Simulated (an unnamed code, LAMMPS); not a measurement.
## Liquid ethylene carbonate at 313 K (110 atoms): a reference run and its variants

Density of this cell: 1.32 g/cm³. The cell holds 110 atoms: 33 O, 33 C and 44 H. Its edges and angles: a = 10.678 Å, b = 10.678 Å, c = 10.678 Å, α = 90.0°, β = 90.0°, γ = 90.0°. 11 ethylene carbonate placed at random, at 1.32 g/cm³; overlaps pushed apart, then 10 ps at 413 K with MMFF94 bonds, angles, torsions, charges and radii (Halgren, J. Comput. Chem. 17, 490 (1996)) in harmonic and 12-6 forms. Snapshot after 20 ps at 313 K and fixed volume. The starting density is a measured one.

Geometry: as built.

Reference run: Kohn-Sham DFT, PBE+D4, PAW (set soft_2), plane waves (unnamed code), cutoff 420 eV, Γ point, gaussian smearing of 0.025 eV.

* r.m.s. force component: 1.081 eV/Å
* pressure: 2.24 GPa
* gap (highest filled to lowest empty level): 5.138 eV
* SCF cycles: 10
* time: 26 s on 4 threads of AMD EPYC 7R43, shared host

Q: Estimate how much each variant changes the results, and its time and memory.
- functional revPBE+D4
- functional PBEsol+D4
- cutoff 350 eV
- k-mesh 2×2×2

Differences are against the plane-wave reference (Kohn-Sham DFT, PBE+D4, PAW (set soft_2), plane waves), whose r.m.s. force component is 1.08 eV/Å. Energies are set beside the reference only for runs with its functional, potentials and electron count. The program adds a Pulay correction for the finite basis to its stress, so pressure follows the cutoff otherwise than in a code without one. Times are for 4 threads of AMD EPYC 7R43, shared host. The reference's time includes ELF and grids, which some other runs skip.

```
                 run  Δ force, r.m.s. (meV/Å)  share of r.m.s. force (%)  Δ energy (meV/atom)  Δ pressure (GPa)  Δ gap (eV)  cycles  time  host memory (GiB)
           reference                        -                          -                    -                 -           -      10  26 s                1.4
functional revPBE+D4                     84.3                       7.80                    -             0.600       0.133      11  25 s                1.4
functional PBEsol+D4                      160                       14.8                    -             -1.04       -0.05      11  26 s                1.4
       cutoff 350 eV                     30.4                       2.82                 39.2             0.249     -0.0011      10  13 s                1.2
        k-mesh 2×2×2                     2.02                      0.187                0.136            2.0e-4     -0.0138      10  98 s                6.6
```

Among the changes of functional, dispersion, potentials or spin set against this reference, functional PBEsol+D4 moves the forces most, by 160 meV/Å r.m.s. (15 %). Among numerical settings the force difference runs from 2.0 meV/Å (k-mesh 2×2×2) to 30 meV/Å (cutoff 350 eV). 

[Logs are printed without paths, hosts, clocks, repeated set-up lines and the standing remarks that a program may print on its own settings, such as how far it seeks lower states.]

[Hosts, paths, dates, database ids (printed as entryN), source tags and the programs' standing remarks are cut or masked in the printed files.]

[The MMFF94 radii named for the starting cell were scaled by 0.96; in molecules described by MMFF94, hydrogen bound to N, O or S took a small fixed 12-6 site in their place.]
